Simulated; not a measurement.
# The self-interstitial O_i (4-fold void) in TiO2 (Pbcn) at charge −1, part 2 of 2

Aim: the structure, spin and electronic states of O_i (4-fold void) in TiO2 (Pbcn) with charge −1. The model is a cell of 96 host atoms with 1 O put in.

Plane-wave PAW DFT, r2SCAN; relaxation and single points of a defect supercell at fixed charge in a uniform background.

So far: The structure; Relaxation, r2SCAN.

## (3) Single point on the relaxed structure

Level of this step: plane-wave PAW DFT, r2SCAN; single point of a charged defect supercell on the structure relaxed with r2SCAN; PAW set soft_1.

Defect states can disperse in a cell of this size, so the energy is taken again at a 2×2×2 shifted mesh, on the relaxed structure. This run also reports how far each state near the gap is spread, and the spin density at the nuclei.

The sampling is now a 2×2×2 shifted mesh.

Contents of qm1_M1.point/input.yaml:

```yaml
crystal:
  checkpoint: "../qm1_M1.relax.run"
  host: checkpoint
total_charge: -1
basis:
  ecutwfc: 500
  xc_grid: 2
hamiltonian:
  xc: r2scan
  pseudopotentials: { kind: paw, paw: { folder: soft_1 } }
kpoints:
  mp_grid: { grid: [2, 2, 2], shift: [0.5, 0.5, 0.5] }
magnetization:
  spin_polarized: true
  initial_magnetization: 1
  spin_locking: { lock_magnetization: hard }
scf:
  occupations: { method: fermi_dirac, width: 0.01 }
  max_iter: 100
output:
  forces: true
  eigenvalues: true
  charged_corrections:
    epsilon: [8.12, 6.56, 7.66]
    static_epsilon: [96.87, 32.6, 88.33]
    defect_position: [0.312369, 0.062218, 0.378465]
  eigenstates: { localisation: true }
  populations: true
  efg: {}
  band_densities: [{ bands: [v1, v1] }, { bands: [c1, c1] }]
  write_density: true
  write_potential: true
  volumetric_format: npy
checkpoint:
  read: "../qm1_M1.relax.run"
  write: "../qm1_M1.point.run"
  compress: false
  write_wavefunctions: false
  write_every: 100000
```

On the command line:

```bash
$ dft run input.yaml --threads 10 --pin off --max-ram 37683MiB --backend cuda --events-out ev --progress --plain --runs-dir out
```

Numbers of over 12 decimals in the logs are rounded to 6 here.

Output:

```text
[...]
crystal.checkpoint: the structure is that of <dir>, a `relax` run, at its step 15: its result, under r2scan at a charge of -1 e; 97 atoms read, 0 with a starting moment; crystal.structure_sha256 for this input is
[...]
GPU FFT provider: cuFFT
GPU libraries: cuBLAS 13.8.2, cuFFT 12.4.0, cuSOLVER 12.3.4
Crystal: 97 atoms, lattice volume = 981.528 Å³
Basis set: ecut = 500 eV, 24899 PW (Γ), exchange–correlation on 144×162×144 points (8 copies of the dense FFT grid, shifted against one another)
Bands: 485, of which v1, the nominal top of the filled ones, is band 388 counted from 1 (387 counted from 0)
Symmetry: 1 space group operations
[...]
k-points: 4 of 8 (time reversal used)
[...]
Stability of the state it starts from, as read at its close in the collinear treatment: not read, because the mixer in use, unlike msr1, does not test its closes by its own steps (another_mixer); its run was given moments
Starting moments: Σ|m| = 1 μB on 97 of 97 sites; this step starts from the density that it was given
[...]
GPU buffer pool allocated for 419904 grid points (all kernels)
[...]
SCF iter   7: F=-117234.138904 eV  HF=-117234.138904 eV  |F-HF|=2.05e-9  |Δ(HF+E_count)|=   1.68e-8  Δρ=9.86e-7 (↑9.69e-7 ↓9.86e-7)  dr2=2.17e-8  dr2_τ=3.72e-10  dr2_m=2.10e-10  M=1.000 μB ∫|m|=1.192 μB  ethr=1.29e-11  ⟨swp⟩=6.0  Hψ=18200  notcnv=0
SCF 1 converged in 7 iterations: F = -117234.138904 eV  dr2 = 2.17e-8
[...]
this state was not tested for a lower state beside it, because the mixer in use, unlike msr1, does not test its closes by its own steps (another_mixer; see scf.mixing.algorithm and scf.lower_state_search)
SCF converged after 7 iterations
Magnetization: 1.0000 μB (388.0000 up, 387.0000 down)
Absolute magnetization: 1.2024 μB (∫|ρ↑−ρ↓|, with the PAW one-centre terms)
[...]
Per-site moments (μB) at R_I (Å): [(0.000276411, 0.766662), (-8.446900883473386e-5, 0.769873), (-0.00514832, 0.779275), [... 94 left out ...]
Free energy (F): -117234.138904 eV
[...]
Internal energy: -117234.138904 eV  (E = F + TS)
E sigma→0 (E₀):  -117234.138904 eV
Fermi energy:    10.350355 (↑ 10.653873, ↓ 10.053830) eV
[...]
--- Forces (eV/Å), atoms counted from 1 ---
  atom   1  Ti    -0.00122620    -0.01557970    -0.00423070
  atom   2  Ti     0.00587300    -0.01902002    -0.00028232
  atom   3  Ti     0.00240652     0.00722327     0.00354028
  [... 5 atoms left out ...]
  atom   9  O      0.00054617    -0.00358176     0.00458453
  [... 2 atoms left out ...]
  atom  12  O      0.01132291    -0.00741676     0.00190218
  [... 2 atoms left out ...]
  atom  15  Ti     0.00539481     0.01646882    -0.00035022
  [... 7 atoms left out ...]
  atom  23  O     -0.01169316    -0.00329442    -0.00000800
  [... 1 atom left out ...]
  atom  25  Ti     0.00155719    -0.00389061    -0.00183279
  [... 4 atoms left out ...]
  atom  30  O     -0.00075161    -0.00386289     0.00280439
  atom  31  O     -0.00565228    -0.00227606     0.01086687
  [... 20 atoms left out ...]
  atom  52  Ti     0.00447757     0.02537644     0.00354803
  [... 44 atoms left out ...]
  atom  97  O     -0.00262069    -0.00899192    -0.00936673
  max |Σ_I F_I| component: 7.12e-3 eV/Å
--- PAW observables at the nuclei: V_zz in 10²¹ V/m², potentials from the cell's mean, atoms counted from 1 ---
  [... 4 lines on atoms farther from the defect left out ...]
  atom   3  Ti V_zz =    -3.564214   η = 0.8018   by run symmetry: allowed
            electrostatic potential = -2526.286085 V   contact ρ = 57385.533815 e/Å³   contact ρ_s (e/Å³): all electrons -0.045113, valence -0.054771
  [... 10 lines on atoms farther from the defect left out ...]
  atom   9  O  V_zz =    -4.649290   η = 0.2939   by run symmetry: allowed
[...]
atom  12  O  V_zz =    -2.721689   η = 0.7270   by run symmetry: allowed
[...]
atom  15  Ti V_zz =    +2.733120   η = 0.3485   by run symmetry: allowed
[...]
atom  23  O  V_zz =    -3.288489   η = 0.7863   by run symmetry: allowed
[...]
atom  25  Ti V_zz =    +4.541223   η = 0.6781   by run symmetry: allowed
[...]
atom  30  O  V_zz =    -3.958954   η = 0.7322   by run symmetry: allowed
[...]
atom  31  O  V_zz =    +4.734459   η = 0.7011   by run symmetry: allowed
[...]
atom  52  Ti V_zz =    -2.344347   η = 0.9066   by run symmetry: allowed
[...]
atom  97  O  V_zz =    +9.104510   η = 0.5203   by run symmetry: allowed
[...]
F Makov-Payne    = n/a  (the rows are of the electrons' constant alone; dft place-levels tells what screens the charge)
[...]
--- Band table (eV; the first three rows and the last of 8) ---
[...]
[... further k-points left out ...]
--- Löwdin populations: 97 sites ---
  site symbol       q [e]    m [muB]
     0     Ti     10.5221     0.0002
     1     Ti     10.5166    -0.0001
     2     Ti     10.5268    -0.0118
  [... 5 atoms left out ...]
     8      O      6.6885     0.0176
  [... 2 atoms left out ...]
    11      O      6.7240     0.0053
  [... 2 atoms left out ...]
    14     Ti     10.5151    -0.0005
  [... 7 atoms left out ...]
    22      O      6.7128    -0.0008
  [... 1 atom left out ...]
    24     Ti     10.5313    -0.0209
  [... 4 atoms left out ...]
    29      O      6.7001     0.0001
    30      O      6.5416     0.3918
  [... 20 atoms left out ...]
    51     Ti     10.5290    -0.0092
  [... 44 atoms left out ...]
    96      O      6.5173     0.5368
  spilling = 0.003257 (of n_electrons = 775.000000)
--- Band densities, each state counted as filled ---
  window                                       electrons  max residual (eV)  cut levels
  bands: [v1, v1]                    1.000000 + 1.000000             4.9e-5           0
  bands: [c1, c1]                    1.000000 + 1.000000             5.5e-5           0
```

It took 19 s on 1 × NVIDIA H100 80GB HBM3 with 10 threads of AMD EPYC 7R13 (Zen 3), shared host; peak memory 3.7 GiB; 2.2 min of CPU time.

In the SCF lines HF is the Harris–Foulkes energy and dr2 the Hartree energy of the density residual, in eV; the loop may stop once dr2 is under the threshold and the program's other checks hold. Hψ counts applications of the Hamiltonian.

Under r2SCAN at a 2×2×2 shifted mesh the largest force component on this structure is 0.03 eV/Å.

States next to the filling edge at the first k-point, on the run's own zero (eigenstates.tsv). The participation number counts the atoms that a state is spread over, of 97; bands count from 0.

```csv
spin,band,energy (eV),occupation,participation,largest share on,share
down,381,8.478,1.00,47.8,O45,0.05
down,382,8.503,1.00,42.6,O70,0.05
down,383,8.529,1.00,54.2,O60,0.04
down,384,8.557,1.00,50.2,O60,0.05
down,385,8.684,1.00,16.4,O9,0.20
down,386,8.946,1.00,9.2,O10,0.26
down,387,11.162,0.00,6.6,O97,0.30
down,388,11.786,0.00,25.6,Ti52,0.12
down,389,11.829,0.00,34.3,Ti76,0.06
down,390,11.855,0.00,37.3,Ti27,0.06
down,391,11.876,0.00,34.3,Ti13,0.07
up,382,8.480,1.00,35.1,O24,0.10
up,383,8.512,1.00,48.4,O71,0.05
up,384,8.536,1.00,36.6,O8,0.06
up,385,8.598,1.00,35.9,O9,0.10
up,386,8.754,1.00,15.1,O10,0.14
up,387,9.538,1.00,5.2,O97,0.31
up,388,11.773,0.00,22.4,Ti52,0.14
up,389,11.826,0.00,34.5,Ti87,0.06
up,390,11.848,0.00,38.2,Ti27,0.05
up,391,11.869,0.00,36.0,Ti73,0.06
up,392,11.888,0.00,41.1,Ti88,0.04
```

Under r2SCAN at the first k-point of a 2×2×2 shifted mesh, the highest filled state is spin up, spread over 5 of 97 atoms, and the lowest empty one, 1.62 eV above it, is spin down, spread over 7 of 97 atoms.

Löwdin populations of the atoms near the centre, and their excess over far atoms of the same element, which can also hold differences between inequivalent host sites (the log counts sites from 0):

```csv
atom,distance from the centre (Å),electrons,excess
O97,0.97,6.517,-0.197
Ti52,1.57,10.529,0.012
O23,1.76,6.713,-0.002
O9,1.97,6.688,-0.026
O31,2.25,6.542,-0.173
O12,2.27,6.724,0.009
Ti25,2.42,10.531,0.014
O30,2.44,6.700,-0.015
```

The largest moments in the atoms' spheres: O97 0.47, O31 0.35, O10 0.06, O80 0.03, O9 0.02, Ti25 -0.01 μB.

Contact couplings A = (2/3) μ0 ge μB gN μN ρs / (2S h), for each element's most abundant magnetic isotope:

```csv
atom,isotope,distance from the centre (Å),contact spin density (e/Å³),A (MHz)
O97,17O,0.97,0.693,-62.2
O31,17O,2.25,0.555,-49.8
O10,17O,2.75,0.134,-12.0
O80,17O,4.51,0.121,-10.9
Ti25,47Ti,2.42,-0.138,5.2
Ti52,47Ti,1.57,-0.126,4.7
O78,17O,3.25,0.0325,-2.9
O9,17O,1.97,0.0245,-2.2
O33,17O,4.22,0.0239,-2.1
O59,17O,5.20,0.0224,-2.0
```

Spin density in the ac plane at fractional y = 0.062, through the centre, with atoms of Ti and O within 0.45 Å of it.

Ten even steps from '_' (-0.01 e/Å³) to '@' (0.43 e/Å³), each cell a mean:
```
__________________________________________________
__________________________________________________
__________________________________________________
__________________________________________________
__________________________________________________
__________________________________________________
__________________________________________________
__________________________________________________
__________________________________________________
__________________________________________________
__________________________________________________
__________________________________________________
__________________________________________________
__________________________________________________
__________________________________________________
__________..==--__________________________________
__________::@@%%__________________________________
__________..==::__________________________________
____::::__________________________________________
__::..____________________________________________
__________________________________________________
__________________________________________________
__________________________________________________
__________________________________________________
```
Columns run along a (9.1 Å), rows up along c (9.8 Å). Atoms in or near the plane, at fractional coordinates: Ti at (0.99, 0.38), O at (0.08, 0.20), O at (0.39, 0.04), Ti at (0.00, 0.88), O at (0.11, 0.71), O at (0.39, 0.54), Ti at (0.48, 0.37), O at (0.61, 0.21), O at (0.88, 0.04), Ti at (0.50, 0.88), O at (0.61, 0.71), O at (0.88, 0.54).

Electrostatic potential energy in the ac plane at fractional y = 0.062, through the centre, with atoms of Ti and O within 0.45 Å of it. With pseudopotentials it is smooth inside the atoms' cores, unlike the true potential.

Ten even steps from '_' (-33 eV) to '@' (16 eV), each cell a mean:
```
**##%%@@@@@@@@@@@@##**##****%%@@@@@@@@@@@@**++##**
..--**@@@@@@@@@@@@%%**::....++%%@@@@@@@@@@@@%%==..
__..++%%@@@@@@@@@@%%==______::##@@@@@@@@@@@@##::__
__..++%%@@@@@@@@@@%%++..____--##@@@@@@@@@@@@##--__
--++##%%@@@@@@@@@@@@##++--==**%%@@@@@@@@@@@@%%**==
%%**----**@@@@@@@@@@@@%%%%##==::==%%@@@@@@@@@@%%%%
@@==____--%%@@@@@@@@@@@@@@##..__..**@@@@@@@@@@@@@@
@@**::..==%%%%%%@@@@@@@@@@%%--..::##%%%%@@@@@@@@@@
@@@@####%%%%##%%%%%%@@@@@@@@%%####%%%%%%%%@@@@@@@@
@@@@@@@@%%%%%%%%**----##@@@@@@@@@@%%%%%%##==--++@@
@@@@@@@@@@%%%%%%--____==@@@@@@@@@@@@%%%%**..__::%%
%%@@@@@@@@@@@@@@++....++%%@@@@@@@@@@@@@@##::..--%%
++##%%@@@@@@@@@@@@##******##%%@@@@@@@@@@@@##******
..--##@@@@@@@@@@@@%%++::..::**%%@@@@@@@@@@@@##==..
__..++%%@@@@@@@@@@##::______--%%@@@@@@@@@@%%**::__
__::**%%@@@@%%**####--______==%%@@@@@@@@@@@@##--__
--++%%@@@@@@++::==##**--::--**%%@@@@@@@@@@@@%%**==
##++++##@@@@**==**%%%%######++--++@@@@@@@@@@@@%%%%
**..__--%%%%%%%%%%@@@@@@@@##..__..**@@@@@@@@@@@@@@
**..__--##%%####%%@@@@@@@@%%--..::##%%%%%%@@@@@@@@
@@**++##%%##**##%%%%@@@@@@@@%%**##%%####%%@@@@@@@@
@@@@@@@@%%%%##%%**--==##@@@@@@@@@@%%%%%%##++==##@@
@@@@@@@@@@@@%%%%--____==@@@@@@@@@@@@%%%%++..__--%%
%%@@@@@@@@@@@@@@++....++%%%%@@@@@@@@@@@@++..__--%%
```
Columns run along a (9.1 Å; values clipped at the 3rd and 97th percentile), rows up along c (9.8 Å). Atoms in or near the plane, at fractional coordinates: Ti at (0.99, 0.38), O at (0.08, 0.20), O at (0.39, 0.04), Ti at (0.00, 0.88), O at (0.11, 0.71), O at (0.39, 0.54), Ti at (0.48, 0.37), O at (0.61, 0.21), O at (0.88, 0.04), Ti at (0.50, 0.88), O at (0.61, 0.71), O at (0.88, 0.54).

Valence density in the ac plane at fractional y = 0.062, through the centre, with atoms of Ti and O within 0.45 Å of it. It is the smooth field of the valence electrons, not physical close to the nuclei.

Ten even steps from '_' (0.03 × 1e0 e/Å³) to '@' (9.46 × 1e0 e/Å³), each cell a mean:
```
__________________....____________________......__
--..__________________..--::____________________::
##--__________________==%%**..________________..**
++::__________________--**==..________________..==
..______________________....______________________
__..::::..__________________::--::________________
__::****::________________..==##++..______________
__..====::__________________::==--..______________
____....______________________..__________________
________________..::::..__________________::--..__
________________::****::________________..++##--__
________________..====..________________..--++::__
__________________....______________________....__
--..__________________::--..__________________..--
%%--________________..##@@++..________________::##
++::__________....__..**%%==..________________..++
..__________..--::____..::..____________________..
__......____..::..__________..::..________________
..==**--__________________..==##==..______________
..==**--____________________--++--..______________
__......______________________..__________________
________________..::::..__________________..::..__
________________::****::________________..++**::__
________________..====..________________..++++::__
```
Columns run along a (9.1 Å), rows up along c (9.8 Å). Atoms in or near the plane, at fractional coordinates: Ti at (0.99, 0.38), O at (0.08, 0.20), O at (0.39, 0.04), Ti at (0.00, 0.88), O at (0.11, 0.71), O at (0.39, 0.54), Ti at (0.48, 0.37), O at (0.61, 0.21), O at (0.88, 0.04), Ti at (0.50, 0.88), O at (0.61, 0.71), O at (0.88, 0.54).

From the caveats of place-levels on the r2SCAN run of this state at a 2×2×2 shifted mesh, each cut to its opening words:

- charge −1 (1 μB): the far atoms show a dipole or second moment of the defect's charge, for which the correction takes or leaves out 0.084 eV: further moments aren't read, and [...]
- charge −1 (1 μB): its displacements don't fall off away from the defect: farther atoms stand 0.036 Å off the host's places
- charge −1 (1 μB): flagged: stability check not made

## (4) Results

- charge: −1
- total moment: 1.00 μB, locked in the input
- energy gained in the first finished relaxation of this state as set up: 7.10 eV, from the start as set up
- largest displacement from the places given at the start: 0.96 Å
- neighbours of O97: O 1.89, Ti 2.00, Ti 2.07, Ti 2.14, O 2.20, O 2.28 Å
- highest filled state at the first k-point: spin up, spread over 5 of 97 atoms
- lowest empty state at the first k-point: 1.62 eV above it, spin down, spread over 7 of 97 atoms
- largest moment in an atom's sphere: 0.47 μB on O97
- largest contact hyperfine coupling: -62 MHz (17O, O97)

At charge −1 the cell relaxes by 7.10 eV from its start (a figure that depends in part on that start) in its first finished relaxation; after the last one (r2SCAN) atoms stand up to 0.96 Å from the places given at the start; at the first k-point the highest filled state is spread over 5 of 97 atoms and the lowest empty one lies 1.62 eV above it. place-levels (r2SCAN) holds charge −1 at 1 μB, and puts (0/−1) at 2.59 eV (no change of the lowest state) and (−1/−2) at 1.47 eV (no change of the lowest state) above the valence top, with a gap of 3.05 eV. The energy fell by 7.096 eV from the randomly displaced start; against the sites as typed, O97 ends farthest off, by 0.96 Å, once the mean shift is taken out. O97 ends 0.97 Å from where it was put, so the defect's name tells the start alone. Against a neutral run at the same places, place-levels reads the difference in charge as narrow (1.29 Å where it is widest against the cell, wide from 1.57 Å); the carrier so read can be that of either run. Keep in mind: r2SCAN makes the gap too small and tends to spread out bound carriers.

[Logs are printed without paths, hosts, clocks, repeated set-up lines and the standing remarks that a program may print on its own settings, such as how far it seeks lower states.]

[Hosts, paths, dates, database ids (printed as entryN), source tags and the programs' standing remarks are cut or masked in the printed files.]

[A defect's name tells the site on which it was built; relaxed atoms can leave that site.]

[For some hosts the program warned that the k-mesh of the response run may be too coarse for force constants and the static dielectric constant; such warnings are not shown here.]
